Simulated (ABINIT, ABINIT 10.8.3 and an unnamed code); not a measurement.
# PbI2 (P-3m1): one GW calculation in two programs

Wanted: a cross-check of GW on PbI2 (P-3m1) between programs and kinds of potentials.

Method: PBE and many-body steps on it, plane waves, in ABINIT 10.8.3 and the unnamed code.

This is a report of a sequence of runs, with most program output left out.

**1. Starting point**

Symmetry: P-3m1, No. 164, trigonal system. Conventional cell: a = 4.555 Å, b = 4.555 Å, c = 6.977 Å, α = 90.00°, β = 90.00°, γ = 120.00°. Nearest to Pb lie 6 I at 3.21 Å. Nearest to I lie 3 Pb at 3.21 Å. Farther neighbours and most contacts between anions are not listed.

The cell and positions come from the Crystallography Open Database and are kept as given unless a step says otherwise. Spin-orbit coupling is left out unless a step names it.

**2. Empty states on the mesh, 3×3×2 mesh, 728 bands**

This step: ABINIT 10.8.3; DFT, PBE, plane waves, norm-conserving pseudopotentials.

The sums over transitions need many empty states on a uniform mesh; this step solves for them.

File run.abi:

```
acell 3*1.0 Angstrom
rprim 
  4.554999999978 0.000000000005 0.000000000000
  -2.277499999993 3.944745714217 0.000000000000
  0.000000000000 0.000000000000 6.977000000000
ntypat 2
znucl 82 53
natom 3
typat 1 2 2
xred 
  0.000000000000 0.000000000000 0.000000000000
  0.333333333333 0.666666666667 0.265000000000
  0.666666666667 0.333333333333 0.735000000000
pp_dirpath "pseudos"
pseudos "Pb.upf, I.upf"
ecut 34
ngkpt 3 3 2
nshiftk 1
shiftk 0 0 0
kptopt 1
chksymbreak 0
iscf -2
irdden 1
istwfk *1
nband 728
nbdbuf 66
tolwfr 1e-09
nstep 60
prtvol 0
indata_prefix "in"
outdata_prefix "out"
tmpdata_prefix "tmp"
```

Command:

```console
$ OMP_NUM_THREADS=2 mpirun -n 6 abinit run.abi > log
```

Numbers from this step:

| Property | Result |
| --- | --- |
| gap | 2.234 eV |
| k of the valence top | 0, 0, 0.5 |
| k of the conduction bottom | 0, 0, 0.5 |
| least direct gap | 2.234 eV |
| k points computed | 6 |
| lowest point of the top converged band, above the valence top | 159.3616 eV |

On this mesh the gap is 2.234 eV.

The density comes from a self-consistent run that is not shown.

**3. Screening, 3×3×2 mesh, 291 bands, screening to 176.9 eV**

The RPA dielectric matrix is built and inverted for each q.

This step: RPA screening on PBE, plane waves, norm-conserving pseudopotentials.

run.abi: that of step 2 with these lines changed.

```diff
@@ -21,10 +21,11 @@
 chksymbreak 0
-iscf -2
-irdden 1
 istwfk *1
-nband 728
-nbdbuf 66
-tolwfr 1e-09
-nstep 60
-prtvol 0
+occopt 1
+irdwfk 1
+optdriver 3
+nband 291
+ecuteps 6.5
+inclvkb 2
+awtr 1
+symchi 1
 indata_prefix "in"
```

Command:

```console
$ OMP_NUM_THREADS=1 mpirun -n 16 abinit run.abi > log
```

This step gave:

```
ε∞ with local fields, on this mesh, along the program's q direction : 6.089
the same without local fields                                       : 7.559
plasma frequency                                                    : 28.14 eV
plane waves in the screening matrix                                 : 651
```

Local fields lower ε∞ by 19 %. On a Γ-centred mesh this coarse the value itself is usually too large, while a short band sum pulls it down.

**4. ABINIT, norm-conserving, Godby-Needs plasmon pole**

The self-energy is evaluated for the states that the input lists, and the levels follow from it, in one-shot runs by the linearised quasiparticle equation.

This step: G0W0 on PBE, plane waves, norm-conserving pseudopotentials.

run.abi: that of step 3 with these lines changed.

```diff
@@ -24,8 +24,17 @@
 irdwfk 1
-optdriver 3
+optdriver 4
 nband 291
+gwcalctyp 0
+ecutsigx 34
+symsigma 1
+nkptgw 2
+kptgw 
+  0.0000000000 0.0000000000 0.5000000000
+  0.0000000000 0.0000000000 0.0000000000
+bdgw 
+  34 39
+  34 39
 ecuteps 6.5
-inclvkb 2
-awtr 1
-symchi 1
+irdscr 1
+ppmodel 1
 indata_prefix "in"
```

This step gave:

```
G0W0 gap on the points computed              : 3.097 eV
starting gap on the mesh                     : 2.234 eV
k of the valence top                         : 0, 0, 0.5
k of the conduction bottom                   : 0, 0, 0.5
Z at the valence top                         : 0.803
Z at the conduction bottom                   : 0.824
least direct G0W0 gap on the computed points : 3.097 eV
```

The gap on the mesh goes from 2.23 eV to 3.10 eV, a correction of +0.86 eV.

**5. The unnamed code, norm-conserving, Godby-Needs plasmon pole**

This step: unnamed code; G0W0 on PBE, plane waves, norm-conserving pseudopotentials.

Now the one-shot GW correction: screening in the RPA, then the self-energy of the levels asked for.

File input.yaml:

```yaml
crystal:
  lattice:
    - [4.555, 0.0, 0.0]
    - [-2.2775, 3.9447457142, 0.0]
    - [0.0, 0.0, 6.977]
  atoms:
    - { symbol: Pb, position: [0.0, 0.0, 0.0] }
    - { symbol: I, position: [0.3333333333, 0.6666666667, 0.265] }
    - { symbol: I, position: [0.6666666667, 0.3333333333, 0.735] }
kpoints:
  mp_grid: { grid: [3, 3, 2] }
hamiltonian:
  xc: pbe
  pseudopotentials: { kind: nc, accuracy: stringent }
scf:
  occupations: { method: fixed }
gw:
  n_empty_bands: 255
  ecut_chi: 176.87
  qp_bands: [v2, c2]
  qp_kpoints: [[0.0, 0.0, 0.5], [0.0, 0.0, 0.0]]
  screening: { model: godby_needs }
  pair_densities: pseudo
  plasmon_pole_fit_frequency: 28.1407
basis:
  ecutwfc: 925.19
```

Command:

```console
$ dft run input.yaml --threads 16 --pin off --max-ram 29491MiB --backend cpu --events-out ev --progress --plain --runs-dir out
```

Wall time 14 s (16 threads); peak memory 2.5 GiB.

Numbers from this step:

- G0W0 gap on the points computed: 3.139 eV
- starting gap on the mesh: 2.232 eV
- Z at the valence top: 0.7977
- Z at the conduction bottom: 0.8199
- k of the valence top: 0, 0, -0.5
- k of the conduction bottom: 0, 0, -0.5
- gap by the linearised equation: 3.143 eV

Against G0W0 in ABINIT (3×3×2 mesh, 291 bands, screening to 176.9 eV, Godby-Needs plasmon pole), the gap moves by +0.042 eV.

**6. The unnamed code, PAW, contour deformation**

This step: G0W0 on PBE, plane waves, PAW.

input.yaml, the sections that differ from step 5:

```yaml
hamiltonian:
  xc: pbe
gw:
  n_empty_bands: 255
  ecut_chi: 176.87
  qp_bands: [v2, c2]
  qp_kpoints: [[0.0, 0.0, 0.5], [0.0, 0.0, 0.0]]
  screening: { model: contour_deformation }
# crystal, kpoints, scf: as in step 5
# basis: removed
```

Run time: 11 s. Hardware: 16 threads; peak memory 1.2 GiB.

This step gave:

```yaml
g0w0_gap_on_the_points_computed: 3.130 eV
starting_gap_on_the_mesh: 2.214 eV
z_at_the_valence_top: 0.7629
z_at_the_conduction_bottom: 0.7908
k_of_the_valence_top: 0, 0, -0.5
k_of_the_conduction_bottom: 0, 0, -0.5
gap_by_the_linearised_equation: 3.139 eV
```

Against G0W0 in ABINIT (3×3×2 mesh, 291 bands, screening to 176.9 eV, Godby-Needs plasmon pole), the gap moves by +0.033 eV.

**7. The unnamed code, norm-conserving, contour deformation**

This step: G0W0 on PBE, plane waves, norm-conserving pseudopotentials.

input.yaml: that of step 6 with these lines changed.

```diff
@@ -13,2 +13,3 @@
   xc: pbe
+  pseudopotentials: { kind: nc, accuracy: stringent }
 scf:
@@ -21 +22,4 @@
   screening: { model: contour_deformation }
+  pair_densities: pseudo
+basis:
+  ecutwfc: 925.19
```

Run time: 20 s. Hardware: 16 threads; peak memory 2.5 GiB; 4.5 min of CPU time.

Numbers from this step:

```
G0W0 gap on the points computed : 3.158 eV
starting gap on the mesh        : 2.232 eV
k of the valence top            : 0, 0, -0.5
k of the conduction bottom      : 0, 0, -0.5
gap by the linearised equation  : 3.168 eV
```

Against G0W0 in the unnamed code (3×3×2 mesh, 279 bands, screening to 176.87 eV, contour deformation), the gap moves by +0.028 eV.

**8. The runs together**

Times are wall times on the hardware named with each run, good to a factor of about two.

| run | mesh | bands | screening cutoff (eV) | DFT gap (eV) | gap on the mesh (eV) | direct (eV) | ε∞ used | time |
| --- | --- | --- | --- | --- | --- | --- | --- | --- |
| ABINIT, norm-conserving, Godby-Needs plasmon pole | 3×3×2 | 291 | 176.9 | 2.234 | 3.097 | 3.097 | 6.09 | - |
| unnamed code, norm-conserving, Godby-Needs plasmon pole | 3×3×2 | 291 | 176.87 | 2.232 | 3.139 | - | 6.02 | 14 s |
| unnamed code, PAW, contour deformation | 3×3×2 | 279 | 176.87 | 2.214 | 3.130 | - | 6.09 | 11 s |
| unnamed code, norm-conserving, contour deformation | 3×3×2 | 291 | 176.87 | 2.232 | 3.158 | - | 6.02 | 20 s |

**9. Outcome**

* ABINIT, norm-conserving, Godby-Needs plasmon pole: 3.097 eV
* the unnamed code, norm-conserving, Godby-Needs plasmon pole: 3.139 eV
* the unnamed code, PAW, contour deformation: 3.130 eV
* the unnamed code, norm-conserving, contour deformation: 3.158 eV
* known limits: not at the basis limit; no spin-orbit coupling; coarse k mesh

In words: unnamed code, norm-conserving, Godby-Needs plasmon pole lies +0.042 eV from ABINIT, norm-conserving, Godby-Needs plasmon pole; the starts differ by −0.002 eV and the shifts by +0.045 eV. The unnamed code, PAW, contour deformation lies +0.033 eV from ABINIT, norm-conserving, Godby-Needs plasmon pole; the starts differ by −0.019 eV and the shifts by +0.052 eV. The unnamed code solves the quasiparticle equation for its root while ABINIT linearises it; linearised, the unnamed code gives 3.139 eV, +0.042 eV from ABINIT. The unnamed code, norm-conserving, contour deformation lies +0.061 eV from ABINIT, norm-conserving, Godby-Needs plasmon pole; the starts differ by −0.002 eV and the shifts by +0.063 eV. The unnamed code solves the quasiparticle equation for its root while ABINIT linearises it; linearised, the unnamed code gives 3.168 eV, +0.071 eV from ABINIT. Rows with PAW differ in potentials and in the treatment of core-valence exchange; only pairs with norm-conserving files and the same frequency model test the programs themselves. The unnamed code builds its density on the GW mesh itself and its time holds the whole chain; ABINIT read a density from a denser mesh. Bands and cutoff are finite, so the gap is not at the basis limit. The miss can reach some tenths of an eV and take either sign; the mesh is an error of its own. In the G0W0 runs levels were corrected at 2 k points alone, so a gap called «on the mesh» is the least over those, and an edge elsewhere would be missed. The 3×3×2 mesh is coarse for this cell (its supercell is 14 Å along the shortest edge). The RPA ε∞ on it, from the PBE start, is 4.83 and 6.61; such meshes misread the long-range screening, most where the gap is narrow. Where an edge is built on 6p states of lead, bismuth or thallium, scalar-relativistic gaps usually stand too wide, by a few tenths to over one eV. The many-body steps are scalar-relativistic: spin-orbit coupling is not in them.

[Paths, hosts, dates, memory and timing lines, banners, echoed tables and standing remarks are left out of the program output.]

[Logs are printed without paths, hosts, clocks, repeated set-up lines and the standing remarks that a program may print on its own settings, such as how far it seeks lower states.]

[Runs of the session that timed out or met a known fault of the program may be left out.]

[Hosts, paths, dates, database ids (printed as entryN), source tags and the programs' standing remarks are cut or masked in the printed files.]

[G0W0 gaps are taken among the corrected bands and points alone; a level outside them can change the order at an edge.]

[Where the unnamed code stands beside ABINIT at settings called matched, ABINIT's density can come from a denser mesh and the files from another edition; pairs whose starting gaps differed by over 0.03 eV were left out, so agreement reads better than it is.]
